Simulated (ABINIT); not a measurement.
**A GW chain in ABINIT: SrAlSiH (P3m1)**

Aim: the G0W0 gap of SrAlSiH (P3m1) on LDA, step by step.

Main program and level: ABINIT 10.8.3; LDA and many-body steps on it, plane waves.

Most raw output is cut from this account.

### Step 1. The starting structure

It takes space group P3m1 (No. 156, trigonal). The conventional cell has a = 4.229 Å, b = 4.229 Å, c = 4.965 Å, α = 90.00°, β = 90.00°, γ = 120.00°. Nearest to Sr lie 3 H at 2.50 Å and 3 Si at 3.29 Å. Al has 1 H at 1.75 Å and 3 Si at 2.49 Å nearest. Nearest to Si lie 3 Al at 2.49 Å and 3 Sr at 3.29 Å and 3 H at 3.30 Å. Nearest to H lie 1 Al at 1.75 Å and 3 Sr at 2.50 Å. Farther neighbours are not listed.

The cell and positions are those that the Materials Project relaxed with its own functionals (PBE, PBE+U or r2SCAN), kept fixed.

### Step 2. Ground state

This step: ABINIT 10.8.3; DFT, LDA, plane waves, norm-conserving pseudopotentials.

The ground-state density comes first.

The input, run.abi:

```
acell 3*1.0 Angstrom
rprim 
  4.229390707967 0.000000000008 0.000000000000
  -2.114695353990 3.662759795625 0.000000000000
  0.000000000000 0.000000000000 4.964784000000
ntypat 4
znucl 38 13 14 1
natom 4
typat 1 2 3 4
xred 
  0.000000000000 0.000000000000 0.000185000000
  0.666666666667 0.333333333333 0.460426000000
  0.333333333333 0.666666666667 0.554735000000
  0.666666666667 0.333333333333 0.107654000000
pp_dirpath "pseudos"
pseudos "Sr.upf, Al.upf, Si.upf, H.upf"
ecut 31
ngkpt 6 6 4
nshiftk 1
shiftk 0 0 0
kptopt 1
chksymbreak 0
nband 15
occopt 1
tolvrs 1e-10
nstep 60
prtwf 0
optforces 0
optstress 0
indata_prefix "in"
outdata_prefix "out"
tmpdata_prefix "tmp"
```

On the command line:

```
> OMP_NUM_THREADS=1 mpirun -n 4 abinit run.abi > log
```

The job ended after 16 s (4 MPI ranks of Arm Neoverse V2, shared host; peak memory 0.34 GiB; 63 s of CPU time).

This step gave:

- total energy: -1130.3769 eV
- gap: 0.5333 eV
- k of the valence top: 0, 0, 0.5
- k of the conduction bottom: 0.5, 0, 0
- least direct gap: 1.231 eV

The gap is indirect, with the least direct gap 0.70 eV higher.

### Step 3. Bands along the symmetry lines

Levels along a band path, at the cheap level, show where the edges lie and whether the meshes to come will hold them.

The input, run.abi:

```
acell 3*1.0 Angstrom
rprim 
  4.229390707967 0.000000000008 0.000000000000
  -2.114695353990 3.662759795625 0.000000000000
  0.000000000000 0.000000000000 4.964784000000
ntypat 4
znucl 38 13 14 1
natom 4
typat 1 2 3 4
xred 
  0.000000000000 0.000000000000 0.000185000000
  0.666666666667 0.333333333333 0.460426000000
  0.333333333333 0.666666666667 0.554735000000
  0.666666666667 0.333333333333 0.107654000000
pp_dirpath "pseudos"
pseudos "Sr.upf, Al.upf, Si.upf, H.upf"
ecut 31
iscf -2
irdden 1
kptopt 0
nkpt 75
kpt 
  0.00000000 0.00000000 0.00000000
  0.06250000 0.00000000 0.00000000
  0.12500000 0.00000000 0.00000000
  0.18750000 0.00000000 0.00000000
  0.25000000 0.00000000 0.00000000
  0.31250000 0.00000000 0.00000000
  0.37500000 0.00000000 0.00000000
  0.43750000 0.00000000 0.00000000
  0.50000000 0.00000000 0.00000000
  0.47916667 0.04166667 0.00000000
  0.45833333 0.08333333 0.00000000
  0.43750000 0.12500000 0.00000000
  0.41666666 0.16666666 0.00000000
  0.39583333 0.20833333 0.00000000
  0.37500000 0.25000000 0.00000000
  0.35416666 0.29166666 0.00000000
  0.33333333 0.33333333 0.00000000
  0.29166666 0.29166666 0.00000000
  0.25000000 0.25000000 0.00000000
  0.20833333 0.20833333 0.00000000
  0.16666666 0.16666666 0.00000000
  0.12500000 0.12500000 0.00000000
  0.08333333 0.08333333 0.00000000
  0.04166667 0.04166667 0.00000000
  0.00000000 0.00000000 0.00000000
  0.00000000 0.00000000 0.06250000
  0.00000000 0.00000000 0.12500000
  0.00000000 0.00000000 0.18750000
  0.00000000 0.00000000 0.25000000
  0.00000000 0.00000000 0.31250000
  0.00000000 0.00000000 0.37500000
  0.00000000 0.00000000 0.43750000
  0.00000000 0.00000000 0.50000000
  0.06250000 0.00000000 0.50000000
  0.12500000 0.00000000 0.50000000
  0.18750000 0.00000000 0.50000000
  0.25000000 0.00000000 0.50000000
  0.31250000 0.00000000 0.50000000
  0.37500000 0.00000000 0.50000000
  0.43750000 0.00000000 0.50000000
  0.50000000 0.00000000 0.50000000
  0.47916667 0.04166667 0.50000000
  0.45833333 0.08333333 0.50000000
  0.43750000 0.12500000 0.50000000
  0.41666666 0.16666666 0.50000000
  0.39583333 0.20833333 0.50000000
  0.37500000 0.25000000 0.50000000
  0.35416666 0.29166666 0.50000000
  0.33333333 0.33333333 0.50000000
  0.29166666 0.29166666 0.50000000
  0.25000000 0.25000000 0.50000000
  0.20833333 0.20833333 0.50000000
  0.16666666 0.16666666 0.50000000
  0.12500000 0.12500000 0.50000000
  0.08333333 0.08333333 0.50000000
  0.04166667 0.04166667 0.50000000
  0.00000000 0.00000000 0.50000000
  0.50000000 0.00000000 0.50000000
  0.50000000 0.00000000 0.43750000
  0.50000000 0.00000000 0.37500000
  0.50000000 0.00000000 0.31250000
  0.50000000 0.00000000 0.25000000
  0.50000000 0.00000000 0.18750000
  0.50000000 0.00000000 0.12500000
  0.50000000 0.00000000 0.06250000
  0.50000000 -0.00000000 0.00000000
  0.33333333 0.33333333 0.50000000
  0.33333333 0.33333333 0.43750000
  0.33333333 0.33333333 0.37500000
  0.33333333 0.33333333 0.31250000
  0.33333333 0.33333333 0.25000000
  0.33333333 0.33333333 0.18750000
  0.33333333 0.33333333 0.12500000
  0.33333333 0.33333333 0.06250000
  0.33333333 0.33333333 0.00000000
istwfk *1
nband 16
nbdbuf 2
tolwfr 1e-08
nstep 40
prtwf 0
prtvol 0
indata_prefix "in"
outdata_prefix "out"
tmpdata_prefix "tmp"
```

Wall time 31 s (4 MPI ranks); peak memory 0.35 GiB; 2 min of CPU time.

Numbers from this step:

- gap: 0.5279 eV
- k of the valence top: 0, 0, 0.5
- k of the conduction bottom: 0.5, 0, 0.125
- least direct gap: 1.231 eV

The gap is 0.528 eV, −0.005 eV from the run before at this level.

The electronic bands at the labelled points (eV, zero at the top of the highest filled band):

```tsv
point	band 6	band 7	band 8	band 9	band 10	band 11	band 12	band 13
Γ	-4.38	-1.45	-0.67	-0.67	1.44	2.92	2.92	4.23
halfway	-4.82	-2.47	-1.14	-1.13	1.19	2.63	3.28	3.32
M	-6.29	-3.15	-1.50	-0.70	0.53	2.07	2.72	3.00
halfway	-6.22	-3.26	-2.37	-0.68	1.02	2.28	3.01	3.96
K	-6.26	-3.63	-2.65	-0.74	0.99	2.62	3.76	4.71
halfway	-4.97	-2.51	-1.87	-1.00	2.08	2.26	2.40	3.95
Γ	-4.38	-1.45	-0.67	-0.67	1.44	2.92	2.92	4.23
halfway	-5.18	-0.71	-0.50	-0.50	1.76	2.14	2.14	3.38
A	-5.91	-0.28	-0.28	0.00	1.72	1.72	1.94	2.65
halfway	-5.42	-2.98	-1.28	-0.97	1.52	3.06	3.13	4.00
L	-5.64	-3.98	-1.82	-1.54	1.29	3.05	4.38	4.70
halfway	-5.78	-3.89	-2.47	-1.38	2.40	2.67	4.56	4.58
H	-6.05	-3.77	-2.93	-1.20	1.96	4.09	4.78	4.86
halfway	-5.33	-3.25	-1.85	-1.03	2.32	3.19	3.25	3.39
A	-5.91	-0.28	-0.28	0.00	1.72	1.72	1.94	2.65
jump to L	-5.64	-3.98	-1.82	-1.54	1.29	3.05	4.38	4.70
halfway	-6.01	-3.53	-1.67	-1.11	0.64	2.67	3.61	4.01
M	-6.29	-3.15	-1.50	-0.70	0.53	2.07	2.72	3.00
jump to H	-6.05	-3.77	-2.93	-1.20	1.96	4.09	4.78	4.86
halfway	-6.17	-3.31	-3.28	-1.00	2.36	2.99	3.51	4.18
K	-6.26	-3.63	-2.65	-0.74	0.99	2.62	3.76	4.71
```

### Step 4. Empty states on the mesh, 3×3×2 mesh, 112 bands

The sums over transitions need many empty states on a uniform mesh; this step solves for them.

The input, run.abi:

```
acell 3*1.0 Angstrom
rprim 
  4.229390707967 0.000000000008 0.000000000000
  -2.114695353990 3.662759795625 0.000000000000
  0.000000000000 0.000000000000 4.964784000000
ntypat 4
znucl 38 13 14 1
natom 4
typat 1 2 3 4
xred 
  0.000000000000 0.000000000000 0.000185000000
  0.666666666667 0.333333333333 0.460426000000
  0.333333333333 0.666666666667 0.554735000000
  0.666666666667 0.333333333333 0.107654000000
pp_dirpath "pseudos"
pseudos "Sr.upf, Al.upf, Si.upf, H.upf"
ecut 31
ngkpt 3 3 2
nshiftk 1
shiftk 0 0 0
kptopt 1
chksymbreak 0
iscf -2
irdden 1
istwfk *1
nband 112
nbdbuf 10
tolwfr 1e-09
nstep 60
prtvol 0
indata_prefix "in"
outdata_prefix "out"
tmpdata_prefix "tmp"
```

Elapsed: 30 s, on 4 MPI ranks; peak memory 0.33 GiB; 2 min of CPU time.

This step gave:

```yaml
gap: 0.8991 eV
k_of_the_valence_top: 0, 0, 0.5
k_of_the_conduction_bottom: 0.3333, 0, 0
least_direct_gap: 1.724 eV
k_points_computed: 6
lowest_point_of_the_top_converged_band_above_the_valence_top: 55.2625 eV
```

On this mesh the gap is 0.899 eV. The earlier step found 0.533 eV, so this mesh misses an edge.

### Step 5. Screening, 3×3×2 mesh, 102 bands, screening to 130.6 eV

The RPA dielectric matrix is built and inverted for each q.

This step: RPA screening on LDA, plane waves, norm-conserving pseudopotentials.

run.abi: that of step 4 with these lines changed.

```diff
@@ -22,10 +22,11 @@
 chksymbreak 0
-iscf -2
-irdden 1
 istwfk *1
-nband 112
-nbdbuf 10
-tolwfr 1e-09
-nstep 60
-prtvol 0
+occopt 1
+irdwfk 1
+optdriver 3
+nband 102
+ecuteps 4.8
+inclvkb 2
+awtr 1
+symchi 1
 indata_prefix "in"
```

Wall time 11 s (4 MPI ranks); peak memory 0.66 GiB; 44 s of CPU time.

This step gave:

- ε∞ with local fields, on this mesh, along the program's q direction: 21.37
- the same without local fields: 24.17
- plasma frequency: 17.96 eV
- plane waves in the screening matrix: 237

Local fields lower ε∞ by 12 %. On a Γ-centred mesh this coarse the value itself is usually too large, while a short band sum pulls it down.

### Step 6. Self-energy, 3×3×2 mesh, 102 bands, screening to 130.6 eV

The self-energy is evaluated for the states that the input lists, and the levels follow from it, in one-shot runs by the linearised quasiparticle equation.

This step: G0W0 on LDA, plane waves, norm-conserving pseudopotentials.

run.abi: that of step 5 with these lines changed.

```diff
@@ -25,8 +25,19 @@
 irdwfk 1
-optdriver 3
+optdriver 4
 nband 102
+gwcalctyp 0
+ecutsigx 31
+symsigma 1
+nkptgw 3
+kptgw 
+  0.0000000000 0.0000000000 0.5000000000
+  0.3333333333 0.0000000000 0.0000000000
+  0.0000000000 0.0000000000 0.0000000000
+bdgw 
+  7 11
+  8 11
+  8 12
 ecuteps 4.8
-inclvkb 2
-awtr 1
-symchi 1
+irdscr 1
+ppmodel 1
 indata_prefix "in"
```

It took 9.3 s on 4 MPI ranks; peak memory 0.63 GiB.

This step gave:

```yaml
g0w0_gap_on_the_points_computed: 1.453 eV
starting_gap_on_the_mesh: 0.8991 eV
k_of_the_valence_top: 0, 0, 0.5
k_of_the_conduction_bottom: 0.3333, 0, 0
z_at_the_valence_top: 0.76
z_at_the_conduction_bottom: 0.772
least_direct_g0w0_gap_on_the_computed_points: 2.294 eV
```

The gap on the mesh goes from 0.90 eV to 1.45 eV, a correction of +0.55 eV. The start differs from the 0.53 eV found before because the two sample other k points.

Limits: finite bands, cutoff and mesh; no spin-orbit coupling; coarse k mesh. v1 is the top filled band, c1 the lowest empty one. The levels before and after the correction (eV, zero at the valence-band top of each column):

```tsv
	conduction bottom	valence top
Kohn-Sham	0.90	0.00
G0W0	1.45	0.00
```

```tsv
	level	energy (eV)
Kohn-Sham	(0 0 0.5) v3-v2	-0.284
Kohn-Sham	(0 0 0.5) v1	0.000
Kohn-Sham	(0 0 0.5) c1-c2	1.724
Kohn-Sham	(0.333 0 0) v2	-1.330
Kohn-Sham	(0.333 0 0) v1	-0.939
Kohn-Sham	(0.333 0 0) c1	0.899
Kohn-Sham	(0.333 0 0) c2	2.198
G0W0	(0 0 0.5) v3-v2	-0.358
G0W0	(0 0 0.5) v1	0.000
G0W0	(0 0 0.5) c1-c2	2.450
G0W0	(0.333 0 0) v2	-1.405
G0W0	(0.333 0 0) v1	-0.841
G0W0	(0.333 0 0) c1	1.453
G0W0	(0.333 0 0) c2	2.763
```

### Step 7. Where the time went

Times are wall times on 4 MPI ranks of Arm Neoverse V2, shared host, good to a factor of about two.

```tsv
step	time	share	memory (GiB)
ground state	16 s	16 %	0.34
bands along the symmetry lines	31 s	32 %	0.35
empty states on the mesh	30 s	31 %	0.33
screening	11 s	11 %	0.66
self-energy	9.3 s	10 %	0.63
```

### Step 8. Results

```json
{"LDA gap": "0.53 eV, indirect", "G0W0 gap on the mesh": "1.45 eV", "G0W0 gap over the zone (rigid shift)": "1.08 eV", "GW settings": "3×3×2 mesh, 102 bands, screening to 130.6 eV, Godby-Needs plasmon pole", "known limits": "not at the basis limit; no spin-orbit coupling; coarse k mesh"}
```

In words: G0W0 moves the gap on the mesh from 0.90 eV to 1.45 eV (+0.55 eV), with Z of 0.76 and 0.77 at the edges. The mesh misses the band edges by 0.37 eV in all; a rigid shift gives 1.08 eV for the zone. Local fields lower the RPA ε∞ on this mesh from 24.17 to 21.37; a Γ-centred mesh this coarse tends to raise both, most where the direct gap is narrow, while a short band sum lowers them. Only 3 of the mesh's irreducible points were corrected, so a valley elsewhere could overtake. Bands and cutoff are finite, so the gap is not at the basis limit. The miss can reach some tenths of an eV and take either sign; the mesh is an error of its own. In the G0W0 run levels were corrected at 3 k points alone, so a gap called «on the mesh» is the least over those, and an edge elsewhere would be missed. A denser mesh or path gives a starting gap of 0.53 eV: the GW mesh misses a band edge, so its gaps are not the fundamental one. The 3×3×2 mesh is coarse for this cell, which bears on the long-range parts of exchange and screening. The many-body steps are scalar-relativistic: spin-orbit coupling is not in them.

[Paths, hosts, dates, memory and timing lines, banners, echoed tables and standing remarks are left out of the program output.]

[Logs are printed without paths, hosts, clocks, repeated set-up lines and the standing remarks that a program may print on its own settings, such as how far it seeks lower states.]

[Runs of the session that timed out or met a known fault of the program may be left out.]

[Hosts, paths, dates, database ids (printed as entryN), source tags and the programs' standing remarks are cut or masked in the printed files.]

[G0W0 gaps are taken among the corrected bands and points alone; a level outside them can change the order at an edge.]

[Where the unnamed code stands beside ABINIT at settings called matched, ABINIT's density can come from a denser mesh and the files from another edition; pairs whose starting gaps differed by over 0.03 eV were left out, so agreement reads better than it is.]
